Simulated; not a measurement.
# Charge state −1 of H_i (antibonding, by N) in Al3GaN4 (Pm)

How does the lattice of Al3GaN4 (Pm) respond to H_i (antibonding, by N) at charge −1, and which states lie at the filling edge? The model is a cell of 96 host atoms with 1 H put in.

Method: plane-wave PAW DFT, PBEsol; relaxation and single points of a defect supercell at fixed charge in a uniform background.

## (1) Starting point

The cell holds 97 atoms: 36 Al, 12 Ga, 48 N and 1 H. Cell: a = 10.087 Å, b = 9.390 Å, c = 10.836 Å, α = 90.0°, β = 90.0°, γ = 90.0°. It derives from Al3GaN4 (space group Pm). Nearest the centre at fractional (0.594, 0.500, 0.674): H97 at 0.00 Å, N78 at 1.03 Å, Al91 at 1.83 Å, Al75 at 1.83 Å, Al73 at 1.85 Å, N93 at 2.36 Å, N77 at 2.36 Å, N80 at 2.70 Å. The cell carries charge −1.

Screening for the image-charge correction: ε∞ = (4.99, 4.79, 4.80), ε0 = (9.98, 8.63, 8.67), from a response run on this crystal (DFPT, PBEsol) at that run's own cell.

The cell's shortest repeat is 9.4 Å.

## (2) Relaxation, PBEsol

Each atom starts 0.05 Å or so off its site in a random direction: a symmetric start keeps its symmetry, and would miss off-centre moves and Jahn–Teller distortions. Forces are taken at one point at (¼, ¼, ¼). The cell holds 1 electron more than the neutral one, with a uniform background that keeps it neutral on the whole.

qm1.relax/input.yaml reads:

```yaml
crystal:
  lattice:
    - [10.08692036, 0.0, 0.00025278]
    - [0.0, 9.39015678, 0.0]
    - [-0.00644816, 0.0, 10.83601904]
  atoms:
    - { symbol: Al, position: [0.25011429, 0.16666667, 0.08366547] }
    - { symbol: Al, position: [0.00045975, 0.16666667, 0.41740262] }
    - { symbol: Al, position: [0.00054363, 0.0, 0.16584607] }
    - { symbol: Ga, position: [0.24970976, 0.0, 0.33310101] }
    - { symbol: "N", position: [0.05558729, 0.0, 0.33316331] }
    - { symbol: "N", position: [0.06122767, 0.16666667, 0.08357752] }
    - { symbol: "N", position: [0.31256195, 0.16666667, 0.42009678] }
    - { symbol: "N", position: [0.31159516, 0.0, 0.16314772] }
    - { symbol: Al, position: [0.25011429, 0.16666667, 0.58366547] }
    - { symbol: Al, position: [0.00045975, 0.16666667, 0.91740262] }
    - { symbol: Al, position: [0.00054363, 0.0, 0.66584607] }
    - { symbol: Ga, position: [0.24970976, 0.0, 0.83310101] }
    - { symbol: "N", position: [0.05558729, 0.0, 0.83316331] }
    - { symbol: "N", position: [0.06122767, 0.16666667, 0.58357752] }
    - { symbol: "N", position: [0.31256195, 0.16666667, 0.92009678] }
    - { symbol: "N", position: [0.31159516, 0.0, 0.66314772] }
    - { symbol: Al, position: [0.25011429, 0.5, 0.08366547] }
    - { symbol: Al, position: [0.00045975, 0.5, 0.41740262] }
    - { symbol: Al, position: [0.00054363, 0.33333333, 0.16584607] }
    - { symbol: Ga, position: [0.24970976, 0.33333333, 0.33310101] }
    - { symbol: "N", position: [0.05558729, 0.33333333, 0.33316331] }
    - { symbol: "N", position: [0.06122767, 0.5, 0.08357752] }
    - { symbol: "N", position: [0.31256195, 0.5, 0.42009678] }
    - { symbol: "N", position: [0.31159516, 0.33333333, 0.16314772] }
    - { symbol: Al, position: [0.25011429, 0.5, 0.58366547] }
    - { symbol: Al, position: [0.00045975, 0.5, 0.91740262] }
    - { symbol: Al, position: [0.00054363, 0.33333333, 0.66584607] }
    - { symbol: Ga, position: [0.24970976, 0.33333333, 0.83310101] }
    - { symbol: "N", position: [0.05558729, 0.33333333, 0.83316331] }
    - { symbol: "N", position: [0.06122767, 0.5, 0.58357752] }
    - { symbol: "N", position: [0.31256195, 0.5, 0.92009678] }
    - { symbol: "N", position: [0.31159516, 0.33333333, 0.66314772] }
    - { symbol: Al, position: [0.25011429, 0.83333333, 0.08366547] }
    - { symbol: Al, position: [0.00045975, 0.83333333, 0.41740262] }
    - { symbol: Al, position: [0.00054363, 0.66666667, 0.16584607] }
    - { symbol: Ga, position: [0.24970976, 0.66666667, 0.33310101] }
    - { symbol: "N", position: [0.05558729, 0.66666667, 0.33316331] }
    - { symbol: "N", position: [0.06122767, 0.83333333, 0.08357752] }
    - { symbol: "N", position: [0.31256195, 0.83333333, 0.42009678] }
    - { symbol: "N", position: [0.31159516, 0.66666667, 0.16314772] }
    - { symbol: Al, position: [0.25011429, 0.83333333, 0.58366547] }
    - { symbol: Al, position: [0.00045975, 0.83333333, 0.91740262] }
    - { symbol: Al, position: [0.00054363, 0.66666667, 0.66584607] }
    - { symbol: Ga, position: [0.24970976, 0.66666667, 0.83310101] }
    - { symbol: "N", position: [0.05558729, 0.66666667, 0.83316331] }
    - { symbol: "N", position: [0.06122767, 0.83333333, 0.58357752] }
    - { symbol: "N", position: [0.31256195, 0.83333333, 0.92009678] }
    - { symbol: "N", position: [0.31159516, 0.66666667, 0.66314772] }
    - { symbol: Al, position: [0.75011429, 0.16666667, 0.08366547] }
    - { symbol: Al, position: [0.50045975, 0.16666667, 0.41740262] }
    - { symbol: Al, position: [0.50054363, 0.0, 0.16584607] }
    - { symbol: Ga, position: [0.74970976, 0.0, 0.33310101] }
    - { symbol: "N", position: [0.55558729, 0.0, 0.33316331] }
    - { symbol: "N", position: [0.56122767, 0.16666667, 0.08357752] }
    - { symbol: "N", position: [0.81256195, 0.16666667, 0.42009678] }
    - { symbol: "N", position: [0.81159516, 0.0, 0.16314772] }
    - { symbol: Al, position: [0.75011429, 0.16666667, 0.58366547] }
    - { symbol: Al, position: [0.50045975, 0.16666667, 0.91740262] }
    - { symbol: Al, position: [0.50054363, 0.0, 0.66584607] }
    - { symbol: Ga, position: [0.74970976, 0.0, 0.83310101] }
    - { symbol: "N", position: [0.55558729, 0.0, 0.83316331] }
    - { symbol: "N", position: [0.56122767, 0.16666667, 0.58357752] }
    - { symbol: "N", position: [0.81256195, 0.16666667, 0.92009678] }
    - { symbol: "N", position: [0.81159516, 0.0, 0.66314772] }
    - { symbol: Al, position: [0.75011429, 0.5, 0.08366547] }
    - { symbol: Al, position: [0.50045975, 0.5, 0.41740262] }
    - { symbol: Al, position: [0.50054363, 0.33333333, 0.16584607] }
    - { symbol: Ga, position: [0.74970976, 0.33333333, 0.33310101] }
    - { symbol: "N", position: [0.55558729, 0.33333333, 0.33316331] }
    - { symbol: "N", position: [0.56122767, 0.5, 0.08357752] }
    - { symbol: "N", position: [0.81256195, 0.5, 0.42009678] }
    - { symbol: "N", position: [0.81159516, 0.33333333, 0.16314772] }
    - { symbol: Al, position: [0.75011429, 0.5, 0.58366547] }
    - { symbol: Al, position: [0.50045975, 0.5, 0.91740262] }
    - { symbol: Al, position: [0.50054363, 0.33333333, 0.66584607] }
    - { symbol: Ga, position: [0.74970976, 0.33333333, 0.83310101] }
    - { symbol: "N", position: [0.55558729, 0.33333333, 0.83316331] }
    - { symbol: "N", position: [0.56122767, 0.5, 0.58357752] }
    - { symbol: "N", position: [0.81256195, 0.5, 0.92009678] }
    - { symbol: "N", position: [0.81159516, 0.33333333, 0.66314772] }
    - { symbol: Al, position: [0.75011429, 0.83333333, 0.08366547] }
    - { symbol: Al, position: [0.50045975, 0.83333333, 0.41740262] }
    - { symbol: Al, position: [0.50054363, 0.66666667, 0.16584607] }
    - { symbol: Ga, position: [0.74970976, 0.66666667, 0.33310101] }
    - { symbol: "N", position: [0.55558729, 0.66666667, 0.33316331] }
    - { symbol: "N", position: [0.56122767, 0.83333333, 0.08357752] }
    - { symbol: "N", position: [0.81256195, 0.83333333, 0.42009678] }
    - { symbol: "N", position: [0.81159516, 0.66666667, 0.16314772] }
    - { symbol: Al, position: [0.75011429, 0.83333333, 0.58366547] }
    - { symbol: Al, position: [0.50045975, 0.83333333, 0.91740262] }
    - { symbol: Al, position: [0.50054363, 0.66666667, 0.66584607] }
    - { symbol: Ga, position: [0.74970976, 0.66666667, 0.83310101] }
    - { symbol: "N", position: [0.55558729, 0.66666667, 0.83316331] }
    - { symbol: "N", position: [0.56122767, 0.83333333, 0.58357752] }
    - { symbol: "N", position: [0.81256195, 0.83333333, 0.92009678] }
    - { symbol: "N", position: [0.81159516, 0.66666667, 0.66314772] }
    - { symbol: H, position: [0.594328, 0.5, 0.673673] }
  host:
    repeats: [2, 3, 2]
    atoms:
      - { symbol: Al, position: [0.50022857, 0.5, 0.16733093] }
      - { symbol: Al, position: [0.00091951, 0.5, 0.83480524] }
      # ... 6 more atoms of the perfect host
total_charge: -1
basis:
  ecutwfc: 420
  xc_grid: 2
hamiltonian:
  xc: pbesol
kpoints:
  mp_grid: { grid: [1, 1, 1], shift: [0.25, 0.25, 0.25] }
scf:
  occupations: { method: fixed }
  max_iter: 60
output:
  forces: true
  charged_corrections:
    epsilon: [4.99, 4.79, 4.8]
    static_epsilon: [9.98, 8.63, 8.67]
    defect_position: [0.594328, 0.5, 0.673673]
relax:
  f_tol: 0.02
  max_steps: 80
  random_displacement: { amplitude: 0.05, seed: 6398 }
checkpoint:
  write: "../qm1.relax.run"
  compress: false
  write_wavefunctions: true
  write_every: 100000
```

The run is started by

```sh
> dft run input.yaml --threads 4 --pin off --max-ram 7536MiB --backend cpu --events-out ev --progress --plain --runs-dir out
```

Numbers of over 12 decimals in the logs are rounded to 6 here.

The program printed:

```text
[... repeated set-up lines and file paths are left out, and long positions are rounded to six places ...]
Engine: dft, aarch64-unknown-linux-gnu
Pseudopotentials: kind: paw
Pseudopotential: Al, paw, valence charge 3, recommended cutoff 420 eV (normal), Al.paw
Pseudopotential: Ga, paw, valence charge 13, recommended cutoff 420 eV (normal), Ga.paw
Pseudopotential: N, paw, valence charge 5, recommended cutoff 420 eV (normal), N.paw
Pseudopotential: H, paw, valence charge 1, recommended cutoff 420 eV (normal), H.paw
Functional definition: PBEsol
  exchange = pbesol_x
  correlation = pbesol_c
Crystal: 97 atoms, lattice volume = 1026.364 Å³
Basis set: ecut = 420 eV, 20007 PW (Γ), exchange–correlation on 144×128×150 points (8 copies of the dense FFT grid, shifted against one another)
Bands: 350, of which v1, the nominal top of the filled ones, is band 253 counted from 1 (252 counted from 0)
Symmetry: 1 space group operations
k-points: 1
Non-local potential: Al, projectors of the file, l = 0: 2, l = 1: 2, l = 2: 1
Non-local potential: Ga, projectors of the file, l = 0: 2, l = 1: 2, l = 2: 3, l = 3: 1
Non-local potential: N, projectors of the file, l = 0: 2, l = 1: 2, l = 2: 1
Non-local potential: H, projectors of the file, l = 0: 2, l = 1: 1
PAW form: soft (Blöchl's): semilocal exchange-correlation on the pseudo side does not see the compensation charge
PAW frozen core: Al, regenerated for the run's functional, and the local potential with it (the file was generated under x = pbe(κ = 0.804, μ = 0.219515), c = pbe(β = 0.066725))
PAW frozen core: Ga, regenerated for the run's functional, and the local potential with it (the file was generated under x = pbe(κ = 0.804, μ = 0.219515), c = pbe(β = 0.066725))
PAW frozen core: N, regenerated for the run's functional, and the local potential with it (the file was generated under x = pbe(κ = 0.804, μ = 0.219515), c = pbe(β = 0.066725))
PAW one-centre angular grid: Al, 110 points (default); XC on 64 Gauss nodes
PAW one-centre angular grid: Ga, 590 points (default); XC on 64 Gauss nodes
PAW one-centre angular grid: N, 110 points (default); XC on 64 Gauss nodes
PAW one-centre angular grid: H, 110 points (default); XC on 64 Gauss nodes
Initial density: superposition of atomic densities (neutral atoms scaled as one to the charged cell's electrons: chi_scale 0, normalization atom), corrected by the library's trained network
Initial wavefunctions: pseudopotential atomic-orbital guess
Functional: x = pbesol(κ = 0.804, μ = 0.123457), c = pbesol(β = 0.046)
SCF iter   1: F=—  HF=-82086.037291 eV  |F-HF|=—  |Δ(HF+E_count)|=         —  Δρ=1.62e-2  dr2=3.41e0  ethr=1.77e-3  ⟨swp⟩=5.0  Hψ=1170  notcnv=0  defer=95
preconditioner: auto → Resta (q_TF=auto, 2.425 Å⁻¹)  ε∞=4.2  [insulator: Δε(μ)=0.424 eV  Ē_g=14.533 eV  n_scr=252 (ndim 8)  ℏωp=26.1 eV  f_vac=0.000  ε∞_Penn≈4.2]
SCF iter   2: F=—  HF=-82085.322657 eV  |F-HF|=—  |Δ(HF+E_count)|=   7.15e-1  Δρ=4.71e-3  dr2=4.23e-1  ethr=6.74e-4  ⟨swp⟩=4.0  Hψ=606  notcnv=0  defer=95
SCF iter   3: F=—  HF=-82085.261378 eV  |F-HF|=—  |Δ(HF+E_count)|=   6.13e-2  Δρ=2.35e-3  dr2=5.81e-2  ethr=8.36e-5  ⟨swp⟩=3.0  Hψ=516  notcnv=0  defer=95
SCF iter   4: F=—  HF=-82085.252853 eV  |F-HF|=—  |Δ(HF+E_count)|=   8.52e-3  Δρ=1.07e-3  dr2=1.35e-2  ethr=1.15e-5  ⟨swp⟩=2.0  Hψ=514  notcnv=0  defer=95
SCF iter   5: F=—  HF=-82085.251129 eV  |F-HF|=—  |Δ(HF+E_count)|=   1.72e-3  Δρ=3.08e-4  dr2=1.19e-3  ethr=2.66e-6  ⟨swp⟩=2.0  Hψ=485  notcnv=0  defer=95
SCF iter   6: F=—  HF=-82085.249695 eV  |F-HF|=—  |Δ(HF+E_count)|=   1.43e-3  Δρ=1.22e-4  dr2=1.69e-4  ethr=2.36e-7  ⟨swp⟩=2.0  Hψ=590  notcnv=0  defer=94
SCF iter   7: F=—  HF=-82085.249651 eV  |F-HF|=—  |Δ(HF+E_count)|=   4.43e-5  Δρ=3.32e-5  dr2=1.98e-5  ethr=3.33e-8  ⟨swp⟩=2.0  Hψ=512  notcnv=0  defer=94
SCF iter   8: F=-82085.249651 eV  HF=-82085.249650 eV  |F-HF|=9.30e-8  |Δ(HF+E_count)|=   2.27e-7  Δρ=1.26e-5  dr2=1.40e-6  ethr=1.98e-9  ⟨swp⟩=4.0  Hψ=950  notcnv=0
SCF 1 converged in 8 iterations: F = -82085.249651 eV  dr2 = 1.40e-6
  greatest PAW one-centre occupation: 0.996 electrons in one spin orbital (limit 2), on the Ga atom at site 75 (counted from 0), in its partial waves of l = 2
relax step   1: F+E_penalty+E_count = -82085.24965051 eV  Δ(F+E_penalty+E_count) = +0.000e0 eV  max|allowed force component| = 3.438e0 eV/Å  Δτ_max = 0.0000 Å  (8 SCF iters, dr2 threshold 1.00e-5 eV, accepted)
[... the SCF cycles and remarks between the steps are left out from here to the last step ...]
relax step   2: F+E_penalty+E_count = -82087.37926692 eV  Δ(F+E_penalty+E_count) = -2.130e0 eV  max|allowed force component| = 1.590e0 eV/Å  Δτ_max = 0.1339 Å  (6 SCF iters, dr2 threshold 1.00e-4 eV, accepted)
relax step   3: F+E_penalty+E_count = -82088.47148865 eV  Δ(F+E_penalty+E_count) = -1.092e0 eV  max|allowed force component| = 9.516e-1 eV/Å  Δτ_max = 0.2000 Å  (6 SCF iters, dr2 threshold 1.00e-4 eV, accepted)
relax step   4: F+E_penalty+E_count = -82088.79698881 eV  Δ(F+E_penalty+E_count) = -3.255e-1 eV  max|allowed force component| = 1.702e0 eV/Å  Δτ_max = 0.1850 Å  (6 SCF iters, dr2 threshold 1.00e-4 eV, accepted)
relax step   5: F+E_penalty+E_count = -82089.58654982 eV  Δ(F+E_penalty+E_count) = -7.896e-1 eV  max|allowed force component| = 3.265e0 eV/Å  Δτ_max = 0.1950 Å  (6 SCF iters, dr2 threshold 1.00e-4 eV, accepted)
relax step   6: F+E_penalty+E_count = -82090.60994963 eV  Δ(F+E_penalty+E_count) = -1.023e0 eV  max|allowed force component| = 3.526e0 eV/Å  Δτ_max = 0.1950 Å  (5 SCF iters, dr2 threshold 1.00e-4 eV, accepted)
relax step   7: F+E_penalty+E_count = -82091.66959158 eV  Δ(F+E_penalty+E_count) = -1.060e0 eV  max|allowed force component| = 1.005e0 eV/Å  Δτ_max = 0.1950 Å  (5 SCF iters, dr2 threshold 1.00e-4 eV, accepted)
relax step   8: F+E_penalty+E_count = -82091.81136244 eV  Δ(F+E_penalty+E_count) = -1.418e-1 eV  max|allowed force component| = 4.006e-1 eV/Å  Δτ_max = 0.1907 Å  (5 SCF iters, dr2 threshold 8.20e-5 eV, accepted)
relax step   9: F+E_penalty+E_count = -82091.84979578 eV  Δ(F+E_penalty+E_count) = -3.843e-2 eV  max|allowed force component| = 6.396e-1 eV/Å  Δτ_max = 0.1307 Å  (5 SCF iters, dr2 threshold 1.30e-5 eV, accepted)
relax step  10: F+E_penalty+E_count = -82091.87616175 eV  Δ(F+E_penalty+E_count) = -2.637e-2 eV  max|allowed force component| = 6.325e-2 eV/Å  Δτ_max = 0.0347 Å  (5 SCF iters, dr2 threshold 6.50e-5 eV, accepted)
relax step  11: F+E_penalty+E_count = -82091.87706878 eV  Δ(F+E_penalty+E_count) = -9.070e-4 eV  max|allowed force component| = 4.383e-2 eV/Å  Δτ_max = 0.0136 Å  (6 SCF iters, accepted)
SCF iter   1: F=—  HF=-82091.879727 eV  |F-HF|=—  |Δ(HF+E_count)|=         —  Δρ=2.60e-4  dr2=3.89e-4  ethr=6.41e-7  ⟨swp⟩=5.0  Hψ=682  notcnv=0  defer=95
SCF iter   2: F=—  HF=-82091.879622 eV  |F-HF|=—  |Δ(HF+E_count)|=   1.05e-4  Δρ=1.29e-4  dr2=9.65e-5  ethr=7.68e-8  ⟨swp⟩=2.0  Hψ=537  notcnv=0  defer=93
SCF iter   3: F=—  HF=-82091.877423 eV  |F-HF|=—  |Δ(HF+E_count)|=   2.20e-3  Δρ=2.87e-5  dr2=8.68e-6  ethr=1.91e-8  ⟨swp⟩=2.0  Hψ=501  notcnv=0  defer=93
SCF iter   4: F=—  HF=-82091.877421 eV  |F-HF|=—  |Δ(HF+E_count)|=   1.70e-6  Δρ=8.35e-6  dr2=6.27e-7  ethr=1.72e-9  ⟨swp⟩=2.0  Hψ=501  notcnv=0  defer=93
SCF iter   5: F=-82091.877421 eV  HF=-82091.877421 eV  |F-HF|=3.42e-8  |Δ(HF+E_count)|=   8.75e-8  Δρ=2.05e-6  dr2=4.08e-8  ethr=1.98e-11  ⟨swp⟩=4.0  Hψ=1039  notcnv=0
SCF 12 converged in 5 iterations: F = -82091.877421 eV  dr2 = 4.08e-8
relax step  12: F+E_penalty+E_count = -82091.87742104 eV  Δ(F+E_penalty+E_count) = -3.523e-4 eV  max|allowed force component| = 6.619e-3 eV/Å  Δτ_max = 0.0063 Å  (5 SCF iters, accepted)
NSCF: frozen V_eff on 1 k-points
the band table was solved once a step of the walk had ended and its energy, with any forces and stress, was formed, with the checks that follow a solve (1637 applications of the Hamiltonian). They found nothing against the state; [...]
SCF converged after 5 iterations
Free energy (F): -82091.877421 eV
Harris-Foulkes:  -82091.877421 eV  (|F-HF|=3.42e-8)
Internal energy: -82091.877421 eV  (E = F + TS)
E sigma→0 (E₀):  -82091.877421 eV
Fermi energy:    9.074067 eV
--- Per-component energies (eV) ---
  E_band       = 290.738414
  E_kinetic    = 8710.568269
  E_local      = -37963.181740  (includes V_loc(G=0)·N_el)
  E_nonlocal   = 7717.848293
  E_hartree    = 16709.831796
  E_xc         = -5177.704104
  E_vxc        = -5502.061531  (∫ρ·V_xc dr)
  E_paw        = -45715.848765  (= ΣΔE_a)
  E_vpaw       = -6092.103192  (= ΣTr[D̂ρ^β])
  E_aug_tail   = 0.002144  (compensation charges beyond the density's cutoff)
  E_ewald      = -26385.786797
  E_core_change = 12.393482  (= ΣΔE_core)
  E_smearing   = -0.000000  (= −TS)
  E_closure    = -0.000000  (closes the sum)
  E_deformation_potential = -17.420058  (in the stress; not in F)
  Σ components = -82091.877421   (vs F -82091.877421, Δ=0.00e0)
--- Forces (eV/Å), atoms counted from 1 ---
  atom   1  Al     0.00000483     0.00017484    -0.00073585
  atom   2  Al    -0.00067796     0.00025140     0.00102592
  [... 70 atoms left out ...]
  atom  73  Al    -0.00010187     0.00004119     0.00473623
  atom  74  Al     0.00054789     0.00044284     0.00076541
  atom  75  Al    -0.00006962    -0.00112794    -0.00163998
  [... 1 atom left out ...]
  atom  77  N     -0.00109617    -0.00049386     0.00065222
  atom  78  N     -0.00343130    -0.00011413    -0.00145521
  [... 1 atom left out ...]
  atom  80  N      0.00297044    -0.00321826    -0.00047037
  [... 10 atoms left out ...]
  atom  91  Al    -0.00070303     0.00171988    -0.00130940
  [... 1 atom left out ...]
  atom  93  N     -0.00111376    -0.00065592     0.00044828
  [... 2 atoms left out ...]
  atom  96  N      0.00290724     0.00272451    -0.00109824
  atom  97  H     -0.00205896    -0.00028623     0.00661796
  max |Σ_I F_I| component: 8.02e-5 eV/Å
--- Charged-cell corrections in eV (Makov–Payne, q = -1.000 e, ε = [9.980, 8.630, 8.670]) ---
  F (periodic)     = -82091.877421  (uncorrected; the corrections below are reported, never added to it)
  E_corr1          = +0.221687  (monopole, q²α_M/2ε̄L, of the cell on which ε is isotropic)
  F Makov-Payne    = -82091.655734  (F + E_corr1; no measured alignment; for a localised charge, not one spread in a band: unchecked)
  no potential alignment in this run, which stands beside a crystal: run the host's input off dft write-host-input, and read the two finished runs by dft place-levels (neither reads a slab, a wire or a sheet, whose cell leaves a vacuum)
--- Band table (eV) ---
  k-point 0: bands = ["-7.5089", "-7.1786", "-7.1087", "-7.0707", [... 342 left out ...] "17.4803", "17.5206", "17.5710", "17.6011"]
--- Relaxed structure (12 steps of the walk, 12 accepted, 0 SCFs on fresh bases) ---
  F+E_penalty+E_count = -82091.87742104 eV   max|allowed force component| = 6.619e-3 eV/Å
  atoms:
    - { symbol: Al, position: [0.247754, 0.166938, 0.082636] }
    - { symbol: Al, position: [-0.000933, 0.166692, 0.416514] }
    [... 70 atoms left out ...]
    - { symbol: Al, position: [0.745636, 0.500424, 0.595843] }
    - { symbol: Al, position: [0.499509, 0.500467, 0.915421] }
    - { symbol: Al, position: [0.499599, 0.334689, 0.665149] }
    [... 1 atom left out ...]
    - { symbol: N, position: [0.549269, 0.330009, 0.834050] }
    - { symbol: N, position: [0.553832, 0.500438, 0.577638] }
    [... 1 atom left out ...]
    - { symbol: N, position: [0.818271, 0.325920, 0.657960] }
    [... 10 atoms left out ...]
    - { symbol: Al, position: [0.499566, 0.666195, 0.665128] }
    [... 1 atom left out ...]
    - { symbol: N, position: [0.549295, 0.670932, 0.833994] }
    [... 2 atoms left out ...]
    - { symbol: N, position: [0.818324, 0.674916, 0.657934] }
    - { symbol: H, position: [0.684827, 0.500412, 0.746720] }
```

Wall time 3.3 min (4 threads of Arm Neoverse V1, shared host); peak memory 2.2 GiB.

Relaxation path:

| step | energy less that of the first step (eV) | largest force component (eV/Å) |
| --- | --- | --- |
| 1 | 0.0000 | 3.4385 |
| 2 | -2.1296 | 1.5898 |
| 3 | -3.2218 | 0.9516 |
| 4 | -3.5473 | 1.7024 |
| 5 | -4.3369 | 3.2652 |
| 6 | -5.3603 | 3.5257 |
| 7 | -6.4199 | 1.0048 |
| 8 | -6.5617 | 0.4006 |
| 9 | -6.6001 | 0.6396 |
| 10 | -6.6265 | 0.0633 |
| 11 | -6.6274 | 0.0438 |
| 12 | -6.6278 | 0.0066 |

The atoms that moved most (Å, from the sites as typed, ahead of the random displacement, the mean shift of all atoms taken out):

| atom | dx | dy | dz | length |
| --- | --- | --- | --- | --- |
| H97 | 0.914 | 0.000 | 0.794 | 1.211 |
| Al73 | -0.043 | 0.000 | 0.135 | 0.142 |
| Ga92 | -0.030 | -0.090 | -0.068 | 0.117 |
| Ga76 | -0.030 | 0.089 | -0.067 | 0.115 |
| N96 | 0.070 | 0.073 | -0.054 | 0.115 |
| N80 | 0.069 | -0.074 | -0.053 | 0.114 |
| N78 | -0.073 | 0.000 | -0.062 | 0.095 |
| N79 | 0.055 | 0.001 | 0.071 | 0.090 |

The largest force component ends at 0.0066 eV/Å, within the tolerance of 0.02 eV/Å. The energy fell by 6.63 eV, counted from the randomly displaced start.

Neighbours of H97 at the end:

| atom | distance (Å) |
| --- | --- |
| Al73 | 1.747 |
| Ga92 | 1.820 |
| Ga76 | 1.821 |
| N78 | 2.258 |
| N77 | 2.308 |
| N93 | 2.308 |
| N80 | 2.329 |
| N96 | 2.329 |
| N79 | 2.364 |

[end of part 1 of 2]

[Logs are printed without paths, hosts, clocks, repeated set-up lines and the standing remarks that a program may print on its own settings, such as how far it seeks lower states.]

[Hosts, paths, dates, database ids (printed as entryN), source tags and the programs' standing remarks are cut or masked in the printed files.]

[A defect's name tells the site on which it was built; relaxed atoms can leave that site.]

[For some hosts the program warned that the k-mesh of the response run may be too coarse for force constants and the static dielectric constant; such warnings are not shown here.]
